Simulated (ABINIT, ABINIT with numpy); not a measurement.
# BP (scaled on purpose to 0.92 of the tabulated volume): electron–phonon self-energy of the band edges in ABINIT, part 2 of 2

Aim: the zero-point and thermal shift of the gap of BP (scaled on purpose to 0.92 of the tabulated volume) in non-adiabatic Allen–Heine–Cardona theory.

ABINIT 10.8.3; DFT LDA, scalar-relativistic, plane waves, PseudoDojo norm-conserving pseudopotentials.

So far. Step 6 (The electron–phonon self-energy, k-mesh 8×8×8, fine …): On the mass shell the zero-point shift moves by +6 meV from the mesh before. The band edge has moved to another point of the mesh, so part of the change comes from another state. Step 7 (Self-energy, k-mesh 16×16×16, fine mesh 16×16×16): On the mass shell the zero-point shift moves by +5 meV from the mesh before. The band edge has moved to another point of the mesh, so part of the change comes from another state.

**8. Bands for the sum, k-mesh 24×24×24**

Against step 4, at the same geometry, the k-mesh changes.

File nscf24_14.abi:

```
# bands on the mesh of the sum
iscf -2
getden_filepath "gso_DEN"
tolwfr 1.0d-16
nbdbuf 4
prtwf 1

# basis, mesh and filling
ecut 38.0
ngkpt 24 24 24
nshiftk 1
shiftk 0.0 0.0 0.0
istwfk *1
occopt 1
nband 18
nstep 100
diemac 9.0
prtebands 0
prtgsr 0

# cell and atoms
acell 3*1.0 Angstrom
rprim 
    -2.206804047 0.0 2.206804047
    0.0 2.206804047 2.206804047
    -2.206804047 2.206804047 0.0
ntypat 2
znucl 5 15
natom 2
typat 1 2
xred 
    0.0 0.0 0.0
    0.25 0.25 0.25
pp_dirpath "./pseudo"
pseudos "B.upf, P.upf"
```

The mesh is denser.

On the command line:

```sh
> OMP_NUM_THREADS=1 mpirun -n 4 abinit nscf24_14.abi > nscf24_14.log
```

Numbers of over 12 decimals in the logs are rounded to 6 here.

Log:

```text
- input  file    -> nscf24_14.abi
- output file    -> nscf24_14.abo
- root for input  files -> nscf24_14i
- root for output files -> nscf24_14o

 Symmetries : space group F-4 3 m (#216); Bravais cF (face-center cubic)
================================================================================
 Values of the parameters that define the memory need of the present run
     intxc =       0    ionmov =       0      iscf =      -2    lmnmax =       6
     lnmax =       6     mgfft =      36  mpssoang =       3    mqgrid =    3001
[...]
[...]
                       outvars : Printing only first  50 k-points.
           xangst      0.0000000000E+00  0.0000000000E+00  0.0000000000E+00
[...]
xcart      0.0000000000E+00  0.0000000000E+00  0.0000000000E+00
                      -2.0851276312E+00  2.0851276312E+00  2.0851276312E+00
             xred      0.0000000000E+00  0.0000000000E+00  0.0000000000E+00
                       2.5000000000E-01  2.5000000000E-01  2.5000000000E-01
            znucl        5.00000   15.00000

================================================================================
```

Run time: 76 s. Hardware: 4 MPI ranks of Arm Neoverse V1, shared host; peak memory 0.11 GiB.

This step gave:

```yaml
gap_on_the_mesh_of_this_run: 1.095 eV
```

Against step 4 (now k-mesh 24×24×24), the gap on the mesh of this run goes from 1.17 eV to 1.09 eV.

**9. Self-energy, k-mesh 24×24×24, fine mesh 24×24×24**

A denser mesh for the sum, with the potentials interpolated from the coarse one.

File eph_q24.abi:

```
# electron-phonon self-energy
optdriver 7
eph_task 4
getddb_filepath "merged_DDB"
getdvdb_filepath "merged_DVDB"
getwfk_filepath "nscf24_14o_WFK"
getpot_filepath "gso_POT"
ddb_ngqpt 4 4 4
eph_ngqpt_fine 24 24 24
eph_stern 1
eph_intmeth 1
zcut 0.01 eV
tmesh 0.0 100.0 9
gw_qprange 0
symsigma 1
eph_frohl_ntheta 12
nfreqsp 241
freqspmax 2.4 eV
prtphdos 0
mixprec 1
boxcutmin 1.1
tolwfr 1.0d-14

# basis, mesh and filling
ecut 38.0
ngkpt 24 24 24
nshiftk 1
shiftk 0.0 0.0 0.0
istwfk *1
occopt 1
nband 14
nstep 100
diemac 9.0
prtebands 0
prtgsr 0

# cell and atoms
acell 3*1.0 Angstrom
rprim 
    -2.206804047 0.0 2.206804047
    0.0 2.206804047 2.206804047
    -2.206804047 2.206804047 0.0
ntypat 2
znucl 5 15
natom 2
typat 1 2
xred 
    0.0 0.0 0.0
    0.25 0.25 0.25
pp_dirpath "./pseudo"
pseudos "B.upf, P.upf"
```

On the command line:

```sh
> OMP_NUM_THREADS=1 mpirun -n 4 abinit eph_q24.abi > eph_q24.log
```

Log:

```text
- input  file    -> eph_q24.abi
- output file    -> eph_q24.abo
- root for input  files -> eph_q24i
- root for output files -> eph_q24o

 Symmetries : space group F-4 3 m (#216); Bravais cF (face-center cubic)
================================================================================
 Values of the parameters that define the memory need of the present run
     intxc =       0    ionmov =       0      iscf =       7    lmnmax =       6
     lnmax =       6     mgfft =      18  mpssoang =       3    mqgrid =    3001
[...]
tolwfr      1.00000000E-14
            tmesh      0.00000000E+00  1.00000000E+02  9.00000000E+00
            typat      1  2
           xangst      0.0000000000E+00  0.0000000000E+00  0.0000000000E+00
[...]
xcart      0.0000000000E+00  0.0000000000E+00  0.0000000000E+00
                      -2.0851276312E+00  2.0851276312E+00  2.0851276312E+00
             xred      0.0000000000E+00  0.0000000000E+00  0.0000000000E+00
                       2.5000000000E-01  2.5000000000E-01  2.5000000000E-01
             zcut      3.67493222E-04 Hartree
            znucl        5.00000   15.00000

================================================================================
```

The job ended after 3 min (4 MPI ranks; peak memory 0.16 GiB).

Bands 1 to 4 are filled; E_QP and Z are left blank where the level sits near a pole and the linearised equation fails. Self energy, by row:

```tsv
T (K)	k1	k2	k3	band	E_KS (eV)	E_QP (eV)	E_QP - E_KS (eV)	Re Sigma(E_KS) (eV)	Im Sigma(E_KS) (eV)	Z	Fan-Migdal (eV)	Debye-Waller (eV)
0	0	0	0	2	8.261	8.316	0.055	0.059	-0.001	0.927	-0.742	0.801
0	0	0	0	3	8.261	8.316	0.055	0.059	-0.001	0.927	-0.742	0.801
0	0	0	0	4	8.261	8.316	0.055	0.059	-0.001	0.927	-0.742	0.801
0	0	0	0	5	11.79	-	-	-0.03	-0.066	-	-0.431	0.401
0	0	0	0	6	11.79	-	-	-0.03	-0.066	-	-0.431	0.401
0	0	0	0	7	11.79	-	-	-0.03	-0.066	-	-0.431	0.401
300	0	0	0	2	8.261	8.324	0.063	0.07	-0.001	0.897	-1.079	1.149
300	0	0	0	3	8.261	8.324	0.063	0.07	-0.001	0.897	-1.079	1.149
300	0	0	0	4	8.261	8.324	0.063	0.07	-0.001	0.897	-1.079	1.149
300	0	0	0	5	11.79	-	-	-0.031	-0.08	-	-0.635	0.604
300	0	0	0	6	11.79	-	-	-0.031	-0.08	-	-0.635	0.604
300	0	0	0	7	11.79	-	-	-0.031	-0.08	-	-0.635	0.604
600	0	0	0	2	8.261	8.343	0.082	0.1	-0.002	0.82	-1.742	1.842
600	0	0	0	3	8.261	8.343	0.082	0.1	-0.002	0.82	-1.742	1.842
600	0	0	0	4	8.261	8.343	0.082	0.1	-0.002	0.82	-1.742	1.842
600	0	0	0	5	11.79	-	-	-0.038	-0.116	-	-1.035	0.997
600	0	0	0	6	11.79	-	-	-0.038	-0.116	-	-1.035	0.997
600	0	0	0	7	11.79	-	-	-0.038	-0.116	-	-1.035	0.997
0	0.4167	0.4167	0	3	4.026	4.03	0.004	0.007	-0.038	0.639	-0.496	0.502
0	0.4167	0.4167	0	4	4.026	4.03	0.004	0.007	-0.038	0.639	-0.496	0.502
0	0.4167	0.4167	0	5	9.356	9.316	-0.04	-0.042	0	0.958	-0.216	0.174
300	0.4167	0.4167	0	3	4.026	4.033	0.008	0.013	-0.05	0.579	-0.712	0.725
300	0.4167	0.4167	0	4	4.026	4.033	0.008	0.013	-0.05	0.579	-0.712	0.725
300	0.4167	0.4167	0	5	9.356	9.31	-0.046	-0.049	-0.001	0.948	-0.316	0.268
600	0.4167	0.4167	0	3	4.026	-	-	0.021	-0.08	-	-1.147	1.167
600	0.4167	0.4167	0	4	4.026	-	-	0.021	-0.08	-	-1.147	1.167
600	0.4167	0.4167	0	5	9.356	9.29	-0.067	-0.069	-0.003	0.966	-0.516	0.447
```

Non-adiabatic Allen-Heine-Cardona theory, fixed cell. Shift of the fundamental gap, on the mass shell against temperature:

```tsv
temperature (K)	shift of the fundamental gap, on the mass shell (meV)
0	-101
100	-102
200	-108
300	-119
400	-132
500	-150
600	-169
700	-189
800	-211
```

On the mass shell the zero-point shift moves by +0 meV from the mesh before. The band edge has moved to another point of the mesh, so part of the change comes from another state.

**10. Self-energy on 24×24×24, no Fröhlich term, k-mesh 24×24×24, fine mesh 24×24×24**

eph_q24-nofrohl.abi, as its differences from eph_q24.abi of step 9:

```diff
@@ -15,3 +15,3 @@
 symsigma 1
-eph_frohl_ntheta 12
+eph_frohl_ntheta 0
 nfreqsp 241
```

On the command line:

```sh
> OMP_NUM_THREADS=1 mpirun -n 4 abinit eph_q24-nofrohl.abi > eph_q24-nofrohl.log
```

Log:

```text
- input  file    -> eph_q24-nofrohl.abi
- output file    -> eph_q24-nofrohl.abo
- root for input  files -> eph_q24-nofrohli
- root for output files -> eph_q24-nofrohlo

 Symmetries : space group F-4 3 m (#216); Bravais cF (face-center cubic)
================================================================================
 Values of the parameters that define the memory need of the present run
     intxc =       0    ionmov =       0      iscf =       7    lmnmax =       6
     lnmax =       6     mgfft =      18  mpssoang =       3    mqgrid =    3001
[...]
tolwfr      1.00000000E-14
            tmesh      0.00000000E+00  1.00000000E+02  9.00000000E+00
            typat      1  2
           xangst      0.0000000000E+00  0.0000000000E+00  0.0000000000E+00
[...]
xcart      0.0000000000E+00  0.0000000000E+00  0.0000000000E+00
                      -2.0851276312E+00  2.0851276312E+00  2.0851276312E+00
             xred      0.0000000000E+00  0.0000000000E+00  0.0000000000E+00
                       2.5000000000E-01  2.5000000000E-01  2.5000000000E-01
             zcut      3.67493222E-04 Hartree
            znucl        5.00000   15.00000

================================================================================
```

Wall time 2.9 min (4 MPI ranks); peak memory 0.16 GiB; 12 min of CPU time.

Numbers from this step:

| Property | Result |
| --- | --- |
| zero-point shift, linearised | -94 meV |
| zero-point shift on the mass shell | -100 meV |
| conduction shift | -41 meV, on the mass shell, 0 K |
| gap shift at 300 K | -117 meV |

Bands 1 to 4 are filled; E_QP and Z are left blank where the level sits near a pole and the linearised equation fails. Self energy, by row:

```tsv
T (K)	k1	k2	k3	band	E_KS (eV)	E_QP (eV)	E_QP - E_KS (eV)	Re Sigma(E_KS) (eV)	Im Sigma(E_KS) (eV)	Z	Fan-Migdal (eV)	Debye-Waller (eV)
0	0	0	0	2	8.261	8.316	0.055	0.059	-0.001	0.927	-0.742	0.801
0	0	0	0	3	8.261	8.316	0.055	0.059	-0.001	0.927	-0.742	0.801
0	0	0	0	4	8.261	8.316	0.055	0.059	-0.001	0.927	-0.742	0.801
0	0	0	0	5	11.79	-	-	-0.029	-0.066	-	-0.43	0.401
0	0	0	0	6	11.79	-	-	-0.029	-0.066	-	-0.43	0.401
0	0	0	0	7	11.79	-	-	-0.029	-0.066	-	-0.43	0.401
300	0	0	0	2	8.261	8.323	0.062	0.069	-0.001	0.897	-1.08	1.149
300	0	0	0	3	8.261	8.323	0.062	0.069	-0.001	0.897	-1.08	1.149
300	0	0	0	4	8.261	8.323	0.062	0.069	-0.001	0.897	-1.08	1.149
300	0	0	0	5	11.79	-	-	-0.03	-0.08	-	-0.635	0.604
300	0	0	0	6	11.79	-	-	-0.03	-0.08	-	-0.635	0.604
300	0	0	0	7	11.79	-	-	-0.03	-0.08	-	-0.635	0.604
600	0	0	0	2	8.261	8.343	0.082	0.099	-0.002	0.82	-1.742	1.842
600	0	0	0	3	8.261	8.343	0.082	0.099	-0.002	0.82	-1.742	1.842
600	0	0	0	4	8.261	8.343	0.082	0.099	-0.002	0.82	-1.742	1.842
600	0	0	0	5	11.79	-	-	-0.038	-0.116	-	-1.035	0.997
600	0	0	0	6	11.79	-	-	-0.038	-0.116	-	-1.035	0.997
600	0	0	0	7	11.79	-	-	-0.038	-0.116	-	-1.035	0.997
0	0.4167	0.4167	0	3	4.026	4.029	0.004	0.006	-0.038	0.639	-0.497	0.502
0	0.4167	0.4167	0	4	4.026	4.029	0.004	0.006	-0.038	0.639	-0.497	0.502
0	0.4167	0.4167	0	5	9.356	9.317	-0.039	-0.041	0	0.958	-0.215	0.174
300	0.4167	0.4167	0	3	4.026	4.033	0.007	0.013	-0.05	0.579	-0.712	0.725
300	0.4167	0.4167	0	4	4.026	4.033	0.007	0.013	-0.05	0.579	-0.712	0.725
300	0.4167	0.4167	0	5	9.356	9.311	-0.045	-0.048	-0.001	0.948	-0.315	0.268
600	0.4167	0.4167	0	3	4.026	-	-	0.02	-0.08	-	-1.147	1.167
600	0.4167	0.4167	0	4	4.026	-	-	0.02	-0.08	-	-1.147	1.167
600	0.4167	0.4167	0	5	9.356	9.29	-0.066	-0.068	-0.003	0.966	-0.515	0.447
```

Non-adiabatic Allen-Heine-Cardona theory, fixed cell. Shift of the fundamental gap, on the mass shell against temperature:

```tsv
temperature (K)	shift of the fundamental gap, on the mass shell (meV)
0	-100
100	-102
200	-107
300	-117
400	-132
500	-149
600	-167
700	-189
800	-209
```

This run: without the analytic Froehlich term at the zone centre.

The two runs compared:

```tsv
quantity	this run	reference run on the same mesh	difference
zero-point shift on the mass shell (meV)	-100	-101	1
conduction shift (meV, on the mass shell, 0 K)	-41	-42	1
gap shift at 300 K (meV)	-117	-119	2
```

**11. Convergence with the mesh**

This step: DFT LDA, scalar-relativistic, plane waves, PseudoDojo norm-conserving pseudopotentials (ABINIT with numpy post-processing).

Hardware: a CPU of Arm Neoverse V1, shared host.

Fundamental gap on each mesh; potentials interpolated from the coarse mesh. Series, by row:

```tsv
mesh of the sum	Kohn-Sham gap (eV)	zero-point shift, linearised quasiparticle equation (meV)	zero-point shift on the mass shell (meV)	the same without the Froehlich term at the zone centre (meV)	shift at 300 K on the mass shell (meV)	CPU time with the phonons (s)
4x4x4	1.166	-82	-112	-149	-120	3183
8x8x8	1.147	-96	-106	-108	-120	3231
16x16x16	1.099	-95	-101	-100	-118	3504
24x24x24	1.095	-95	-101	-100	-119	4167
```

**12. Summary of results**

```json
{
 "Kohn–Sham gap": "1.09 eV",
 "zero-point shift of the gap, 4×4×4 wavevectors": "-112 meV on the mass shell, -82 meV linearised",
 "zero-point shift of the gap, 8×8×8 wavevectors": "-106 meV on the mass shell, -96 meV linearised",
 "zero-point shift of the gap, 16×16×16 wavevectors": "-101 meV on the mass shell, -95 meV linearised",
 "zero-point shift of the gap, 24×24×24 wavevectors": "-101 meV on the mass shell, -95 meV linearised",
 "shift at 300 K, densest mesh": "-119 meV"
}
```

**Reading.** Zero-point motion shifts the gap of BP (scaled on purpose to 0.92 of the tabulated volume) by -101 meV on the densest mesh, 9 % of the Kohn–Sham gap, and heating to 300 K adds -18 meV. The cell is of space group F-43m, at a pressure of 9 GPa at this level. On the densest mesh the valence top moves by +59 meV and the conduction bottom by -42 meV at 0 K. The last refinement of the mesh changed the shift by +0 meV, which is small against the shift. On the 4×4×4, 8×8×8 and 16×16×16 mesh the band edge falls on another point than on the densest one, so the state is not quite the same. Thermal expansion and anharmonic terms are left out, and cutoffs and meshes are modest. On the mass shell means the self-energy taken at the Kohn–Sham level; linearised means that value times the weight Z.

[Launcher and loader lines and one remark on files are left out of these logs.]

[Logs are printed without paths, hosts, clocks, repeated set-up lines and the standing remarks that a program may print on its own settings, such as how far it seeks lower states.]

[Hosts, paths, dates, database ids (printed as entryN), source tags and the programs' standing remarks are cut or masked in the printed files.]
